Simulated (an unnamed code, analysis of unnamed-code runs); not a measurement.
# Li9S3N (Pm-3m): V_S (site 2), q = +1, part 2 of 2

How does the lattice of Li9S3N (Pm-3m) respond to V_S (site 2) at charge +1, and which states lie at the filling edge? The model is a cell of 104 host atoms with 1 S taken out.

unnamed code; plane-wave PAW DFT, PBEsol; relaxation and single points of a defect supercell at fixed charge in a uniform background.

So far: Starting point; Geometry, PBEsol.

### Step 3. Levels and charges at this geometry

Level of this step: plane-wave PAW DFT, PBEsol; single point of a charged defect supercell on the structure relaxed with PBEsol (unnamed code).

This run also reports how far each state near the gap is spread, and the spin density at the nuclei.

File qp1_M1.point/input.yaml:

```yaml
crystal:
  checkpoint: "../qp1_M1.relax_smeared.run"
  host: checkpoint
total_charge: 1
basis:
  ecutwfc: 420
  xc_grid: 2
hamiltonian:
  xc: pbesol
kpoints:
  mp_grid: { grid: [1, 1, 1] }
magnetization:
  spin_polarized: true
  initial_magnetization: 1
  spin_locking: { lock_magnetization: hard }
scf:
  occupations: { method: fermi_dirac, width: 0.01 }
  max_iter: 100
output:
  forces: true
  eigenvalues: true
  charged_corrections:
    epsilon: 4.54
    static_epsilon: 11.18
    defect_position: [0.25, 0.25, 0.5]
  eigenstates: { localisation: true }
  populations: true
  efg: {}
  band_densities: [{ bands: [v1, v1] }, { bands: [c1, c1] }]
  write_density: true
  write_potential: true
  volumetric_format: npy
checkpoint:
  read: "../qp1_M1.relax_smeared.run"
  write: "../qp1_M1.point.run"
  compress: false
  write_wavefunctions: false
  write_every: 100000
```

Run with:

```console
$ dft run input.yaml --threads 4 --pin off --max-ram 7536MiB --backend cpu --events-out ev --progress --plain --runs-dir out
```

Numbers of over 12 decimals in the logs are rounded to 6 here.

The program printed:

```text
[...]
crystal.checkpoint: the structure is that of <dir>, a `relax` run, at its step 4: its result, under pbesol at a charge of 1 e; 103 atoms read, 0 with a starting moment; crystal.structure_sha256 for this input is
[...]
Crystal: 103 atoms, lattice volume = 1298.402 Å³
Basis set: ecut = 420 eV, 25413 PW (Γ), exchange–correlation on 150×150×150 points (8 copies of the dense FFT grid, shifted against one another)
Bands: 300, of which v1, the nominal top of the filled ones, is band 197 counted from 1 (196 counted from 0)
Symmetry: 1 space group operations
[...]
k-points: 1
[...]
Stability of the state it starts from, as read at its close in the collinear treatment: not read negative (Ritz values of 1 − χ₀K, real part plus size of imaginary part, from 1.1 to 1.9, by its mixing steps under no symmetry); [...]
Starting moments: Σ|m| = 1 μB on 103 of 103 sites; this step starts from the density that it was given
[...]
SCF iter   1: F=—  HF=-38107.018851 eV  |F-HF|=—  |Δ(HF+E_count)|=         —  Δρ=1.06e-6 (↑1.06e-6 ↓1.05e-6)  dr2=6.92e-8  dr2_m=4.31e-11  M=1.000 μB ∫|m|=1.054 μB  β_m=0.30  ethr=5.57e-11  ⟨swp⟩=4.0  Hψ=1377  notcnv=0
[...]
SCF iter   2: F=-38107.018851 eV  HF=-38107.018851 eV  |F-HF|=1.63e-9  |Δ(HF+E_count)|=   9.89e-9  Δρ=3.28e-7 (↑3.12e-7 ↓3.28e-7)  dr2=5.92e-9  dr2_m=2.70e-11  M=1.000 μB ∫|m|=1.054 μB  ethr=1.76e-11  ⟨swp⟩=6.0  Hψ=2031  notcnv=0
SCF 1 converged in 2 iterations: F = -38107.018851 eV  dr2 = 5.92e-9
[...]
SCF converged after 2 iterations
[...]
Magnetization: 1.0000 μB (197.0000 up, 196.0000 down)
Absolute magnetization: 1.0541 μB (∫|ρ↑−ρ↓|, with the PAW one-centre terms)
[...]
Per-site moments (μB) at R_I (Å): [(0.00778274, 0.830466), (4.034892169612833e-5, 0.837801), (0.00778472, 0.830491), [... 100 left out ...]
Free energy (F): -38107.018851 eV
[...]
Internal energy: -38107.018851 eV  (E = F + TS)
E sigma→0 (E₀):  -38107.018851 eV
Fermi energy:    4.731066 (↑ 5.148731, ↓ 4.345566) eV
[...]
--- Forces (eV/Å), atoms counted from 1 ---
  atom   1  Li    -0.00020293     0.00035461    -0.00011282
  atom   2  Li    -0.00004521    -0.00027228    -0.00010706
  atom   3  Li    -0.00029409    -0.00021467    -0.00024418
  [... 3 atoms left out ...]
  atom   7  Li     0.00022564     0.00011369     0.00086555
  atom   8  Li    -0.00017136     0.00001571    -0.00117994
  atom   9  Li     0.00000720     0.00005257    -0.00079997
  [... 5 atoms left out ...]
  atom  15  Li     0.00017472     0.00016975     0.00045472
  [... 1 atom left out ...]
  atom  17  Li     0.00029014     0.00002940     0.00055497
  atom  18  Li    -0.00015003     0.00014632     0.00074792
  atom  19  Li    -0.00039060    -0.00017041     0.00071009
  atom  20  Li     0.00021641    -0.00013619    -0.00062398
  [... 83 atoms left out ...]
  max |Σ_I F_I| component: 8.01e-6 eV/Å
--- PAW observables at the nuclei: V_zz in 10²¹ V/m², potentials from the cell's mean, atoms counted from 1 ---
  atom   1  Li V_zz =    -0.339541   η = 0.4714   by run symmetry: allowed
            electrostatic potential = -165.776162 V   contact ρ = 93.139717 e/Å³   contact ρ_s (e/Å³): all electrons +0.024244, valence +0.022655
  [... 2 lines on atoms farther from the defect left out ...]
  atom   3  Li V_zz =    -0.339526   η = 0.4713   by run symmetry: allowed
[...]
atom   7  Li V_zz =    +0.022209   η = 0.0243   by run symmetry: allowed
[...]
atom   8  Li V_zz =    -0.339418   η = 0.4706   by run symmetry: allowed
[...]
atom   9  Li V_zz =    -0.339477   η = 0.4707   by run symmetry: allowed
[...]
atom  15  Li V_zz =    -0.339543   η = 0.4712   by run symmetry: allowed
[...]
atom  17  Li V_zz =    -0.339531   η = 0.4714   by run symmetry: allowed
[...]
atom  18  Li V_zz =    -0.339495   η = 0.4707   by run symmetry: allowed
[...]
atom  19  Li V_zz =    -0.339540   η = 0.4708   by run symmetry: allowed
[...]
atom  20  Li V_zz =    +0.022052   η = 0.0191   by run symmetry: allowed
[...]
--- Charged-cell corrections in eV (Makov–Payne, q = +1.000 e, ε = 4.540 of the electrons, 11.180 with the ions) ---
[...]
E_corr1          = +0.412447  (monopole, q²α_M/2εL)
  F Makov-Payne    = n/a  (the rows are of the electrons' constant alone; dft place-levels tells what screens the charge)
[...]
--- Band table (eV) ---
[...]
--- Löwdin populations: 103 sites ---
  site symbol       q [e]    m [muB]
     0     Li      2.3833     0.0533
     1     Li      2.3589     0.0016
     2     Li      2.3833     0.0533
  [... 3 atoms left out ...]
     6     Li      2.3871     0.0308
     7     Li      2.3834     0.0534
     8     Li      2.3834     0.0534
  [... 5 atoms left out ...]
    14     Li      2.3833     0.0532
  [... 1 atom left out ...]
    16     Li      2.3833     0.0532
    17     Li      2.3834     0.0533
    18     Li      2.3833     0.0533
    19     Li      2.3872     0.0309
  [... 83 atoms left out ...]
  spilling = 0.016378 (of n_electrons = 393.000000)
--- Band densities, each state counted as filled ---
  window                                       electrons  max residual (eV)  cut levels
  bands: [v1, v1]                    1.000000 + 1.000000             4.6e-5           0
  bands: [c1, c1]                    1.000000 + 1.000000             7.8e-6           0
```

Wall time 29 s (4 threads of Arm Neoverse V1, shared host); peak memory 2.2 GiB; 1.8 min of CPU time.

States next to the filling edge at the first k-point, on the run's own zero (eigenstates.tsv). The participation number counts the atoms that a state is spread over, of 103; bands count from 0.

```csv
spin,band,energy (eV),occupation,participation,largest share on,share
down,190,3.422,1.00,18.9,N64,0.10
down,191,3.437,1.00,15.9,N38,0.13
down,192,3.437,1.00,15.9,N13,0.13
down,193,3.507,1.00,24.7,N13,0.08
down,194,3.533,1.00,23.2,N38,0.09
down,195,3.533,1.00,23.2,N13,0.09
down,196,5.151,0.00,24.3,Li8,0.07
down,197,6.011,0.00,86.3,Li79,0.01
down,198,6.169,0.00,86.5,Li1,0.02
down,199,6.604,0.00,64.5,Li84,0.04
down,200,7.337,0.00,85.4,S87,0.02
up,191,3.432,1.00,15.1,N38,0.15
up,192,3.432,1.00,15.1,N90,0.15
up,193,3.502,1.00,24.7,N13,0.08
up,194,3.527,1.00,23.6,N38,0.09
up,195,3.527,1.00,23.6,N13,0.09
up,196,4.311,1.00,21.3,Li8,0.07
up,197,5.987,0.00,86.5,Li2,0.01
up,198,6.054,0.00,89.1,Li27,0.01
up,199,6.579,0.00,63.0,Li84,0.04
up,200,6.942,0.00,15.7,Li7,0.14
up,201,7.041,0.00,20.7,Li9,0.10
```

Under PBEsol at the zone centre alone, the highest filled state is spin up, spread over 21 of 103 atoms, and the lowest empty one, 0.84 eV above it, is spin down, spread over 24 of 103 atoms.

Valence electrons by atom (Löwdin), nearest atoms first, with the excess over far atoms of the same element, which can also hold differences between inequivalent host sites (the log counts sites from 0):

```csv
atom,distance from the centre (Å),electrons,excess
Li8,2.59,2.383,0.023
Li17,2.59,2.383,0.023
Li9,2.59,2.383,0.023
Li15,2.60,2.383,0.023
Li19,2.60,2.383,0.023
Li3,2.60,2.383,0.023
Li18,2.60,2.383,0.023
Li1,2.60,2.383,0.023
```

The atoms' spheres hold 0.17 of the 1 μB, none over 0.02 μB.

Isotropic hyperfine couplings from the contact spin densities (Fermi contact term with core polarisation, no dipolar part), the largest:

```csv
atom,isotope,distance from the centre (Å),contact spin density (e/Å³),A (MHz)
S35,33S,7.71,0.219,11.1
S61,33S,7.71,0.219,11.1
S100,33S,7.71,0.144,7.3
Li20,7Li,2.92,0.0249,6.4
Li7,7Li,2.92,0.0249,6.4
Li8,7Li,2.59,0.0244,6.3
Li9,7Li,2.59,0.0244,6.3
Li18,7Li,2.60,0.0243,6.3
Li19,7Li,2.60,0.0243,6.3
Li3,7Li,2.60,0.0243,6.2
```

Spin density in the ac plane at fractional y = 0.250, through the centre, with atoms of Li and S within 0.45 Å of it.

Values in units of 1e-2 e/Å³, 13 rows by 16 columns, each cell a mean:
```
0.0 0.0 0.0 0.0 0.0 0.0 0.0 0.0 0.0 0.0 0.0 0.0 0.0 0.0 0.0 0.1
0.1 0.0 0.0 0.0 0.0 0.0 0.0 0.0 0.2 0.2 0.1 0.0 0.0 0.1 0.2 0.2
0.1 0.0 0.0 0.1 0.1 0.0 0.0 0.0 0.3 0.3 0.1 0.0 0.0 0.1 0.2 0.4
0.1 0.0 0.2 0.5 0.5 0.2 0.0 0.1 0.1 0.0 0.0 0.0 0.0 0.0 0.0 0.1
0.0 0.2 1.0 1.8 1.9 1.3 0.4 0.0 0.0 0.0 0.0 0.0 0.0 0.0 0.0 0.0
0.2 0.8 2.0 2.8 2.9 2.3 1.2 0.3 0.0 0.0 0.0 0.0 0.0 0.0 0.0 0.0
0.3 1.1 2.3 3.1 3.2 2.6 1.4 0.4 0.1 0.0 0.0 0.0 0.0 0.0 0.0 0.0
0.1 0.7 1.8 2.6 2.7 2.1 1.0 0.2 0.0 0.0 0.0 0.0 0.0 0.0 0.0 0.0
0.0 0.1 0.8 1.5 1.6 1.0 0.3 0.0 0.1 0.0 0.0 0.0 0.0 0.0 0.0 0.0
0.1 0.0 0.1 0.3 0.3 0.1 0.0 0.1 0.1 0.1 0.0 0.0 0.0 0.0 0.1 0.1
0.1 0.0 0.0 0.1 0.1 0.0 0.0 0.0 0.3 0.3 0.1 0.0 0.0 0.1 0.3 0.4
0.0 0.0 0.0 0.0 0.0 0.0 0.0 0.0 0.1 0.1 0.1 0.0 0.0 0.0 0.1 0.1
0.0 0.0 0.0 0.0 0.0 0.0 0.0 0.0 0.0 0.0 0.0 0.0 0.0 0.0 0.0 0.0
```
Columns run along a (10.9 Å), rows up along c (10.9 Å). Atoms in or near the plane, at fractional coordinates: Li at (0.25, 0.23), S at (0.25, 0.00), S at (0.00, 0.25), Li at (0.25, 0.77), S at (0.00, 0.75), Li at (0.75, 0.25), S at (0.75, 0.00), S at (0.50, 0.25), Li at (0.75, 0.75), S at (0.75, 0.50), S at (0.50, 0.75).

Electrostatic potential energy in the ac plane at fractional y = 0.250, through the centre, with atoms of Li and S within 0.45 Å of it. With pseudopotentials it is smooth inside the atoms' cores, unlike the true potential.

Ten even steps from '0' (-32 eV) to '9' (8 eV), each cell a mean:
```
9999971001699999999984000389999
9999997446899999999998545899999
9999999889999999999999999999999
8899998888999988899999989999998
1379986326899731258998646899862
1038984004898401017997202699720
0048987447899500028997323799830
3589999888999864479999878899975
9999999999999999999999999999999
9999999999999999999999888999999
9999999999999999999996212699999
9999999999999999999983010289999
9999999999999999999984000389999
9999999999999999999998545899999
9999999999999999999999999999999
7899999999999987899999989999998
0279998778999721158998656899861
1038985225898401017997202699720
0058984104899500038997313799830
4689987557899864579998777899985
9999999889999999999999999999999
9999998778999999999999878999999
9999984114899999999996212699999
9999960110699999999983010289999
```
Columns run along a (10.9 Å; values clipped at the 3rd and 97th percentile), rows up along c (10.9 Å). Atoms in or near the plane, at fractional coordinates: Li at (0.25, 0.23), S at (0.25, 0.00), S at (0.00, 0.25), Li at (0.25, 0.77), S at (0.00, 0.75), Li at (0.75, 0.25), S at (0.75, 0.00), S at (0.50, 0.25), Li at (0.75, 0.75), S at (0.75, 0.50), S at (0.50, 0.75).

Valence density in the ac plane at fractional y = 0.250, through the centre, with atoms of Li and S within 0.45 Å of it. It is the smooth field of the valence electrons, not physical close to the nuclei.

Ten steps, logarithmic in the rise over the least value, from '_' (0.0 e/Å³) to '@' (6.3 e/Å³), each cell a mean:
```
______..--++**++++**++--..__________..::==++**++**++==::..____
______..::--++++++++--::..____________..--==++++++==--..______
::........::--------::........::::........::------::..........
====--::......::::......::--======--::..................::--==
**++++--::..==####--..::--==++****++--::....==++==....::--++**
==++++==::..++@@@@++..::==++**==++**==--..::%%@@%%--..::==**++
++**++==::..::****::..::--++**++++**==::....**%%**::..::==++**
++++==--..____________..::==++++++==--::..............::--==++
----::....____________....::------::::......::::::......::::--
......____________________..............::--======--::........
______________________________________::--++******++--::..____
____________________________________..::==++++==++**==::..____
____________________________________..::==++**++**++==::..____
______________________________________..--==++++++==--..______
::::....________________....::::::........::------::........::
====--::..____________..::--======--::..................::--==
**++++--::..__....__..::--==++****++==::....--==--....::--++**
==++++==::..==%%%%==..::==++++==++**==--..::##@@%%::..::==**++
++**++==::..++@@@@++..::--++**++++++==::....**%%##::..::==++**
++++==--....::++++::....::==++++++==--::......::......::--==++
----::......::::::::......::------::........::::::........::--
..........::========--..................::--======--::........
______..::==++****++==::..____________::--++******++--::..____
______..--++**++==**++--..__________..::==++++==++**==::..____
```
Columns run along a (10.9 Å), rows up along c (10.9 Å). Atoms in or near the plane, at fractional coordinates: Li at (0.25, 0.23), S at (0.25, 0.00), S at (0.00, 0.25), Li at (0.25, 0.77), S at (0.00, 0.75), Li at (0.75, 0.25), S at (0.75, 0.00), S at (0.50, 0.25), Li at (0.75, 0.75), S at (0.75, 0.50), S at (0.50, 0.75).

From the caveats of place-levels on the PBEsol run of this state at the zone centre alone, each cut to its opening words:

- charge +1 (1 μB): its only k-point is the zone centre, where a defect's energies can be off by tenths of an eV or more

### Step 4. Outcome

```json
{
 "charge": "+1",
 "total moment": "1.00 μB, locked in the input",
 "energy gained in the first finished relaxation of this state as set up": "0.65 eV, from the randomly displaced start",
 "largest displacement from the ideal sites": "0.19 Å",
 "atoms nearest to the centre": "Li 2.59, Li 2.59, Li 2.59, Li 2.60, Li 2.60, Li 2.60, Li 2.60, Li 2.60 Å",
 "correction by place-levels, image charge and alignment (PBEsol)": "0.01 eV",
 "highest filled state at the first k-point": "spin up, spread over 21 of 103 atoms",
 "lowest empty state at the first k-point": "0.84 eV above it, spin down, spread over 24 of 103 atoms",
 "largest contact hyperfine coupling": "11.1 MHz (33S, S35)"
}
```

At charge +1 the cell relaxes by 0.65 eV from its start (a figure that depends in part on that start) in its first finished relaxation; after the last one (PBEsol) atoms stand up to 0.19 Å from the ideal sites; at the first k-point the highest filled state is spread over 21 of 103 atoms and the lowest empty one lies 0.84 eV above it. place-levels (PBEsol) holds charge +1 at 1 μB, and puts (+1/0) at 1.15 eV above the valence top, with a gap of 2.37 eV. The energy fell by 0.648 eV from the randomly displaced start; against the sites as typed, Li7 ends farthest off, by 0.19 Å, once the mean shift is taken out. Against a neutral run at the same places, place-levels reads the difference in charge as narrow (1.82 Å where it is widest against the cell, wide from 1.89 Å); the carrier so read can be that of either run. What this leaves open: sampling at the zone centre alone can move energies of charged and open-shell states by tenths of an eV or more in cells of this size; PBEsol makes the gap too small and tends to spread out bound carriers.

[Logs are printed without paths, hosts, clocks, repeated set-up lines and the standing remarks that a program may print on its own settings, such as how far it seeks lower states.]

[Hosts, paths, dates, database ids (printed as entryN), source tags and the programs' standing remarks are cut or masked in the printed files.]

[A defect's name tells the site on which it was built; relaxed atoms can leave that site.]

[For some hosts the program warned that the k-mesh of the response run may be too coarse for force constants and the static dielectric constant; such warnings are not shown here.]
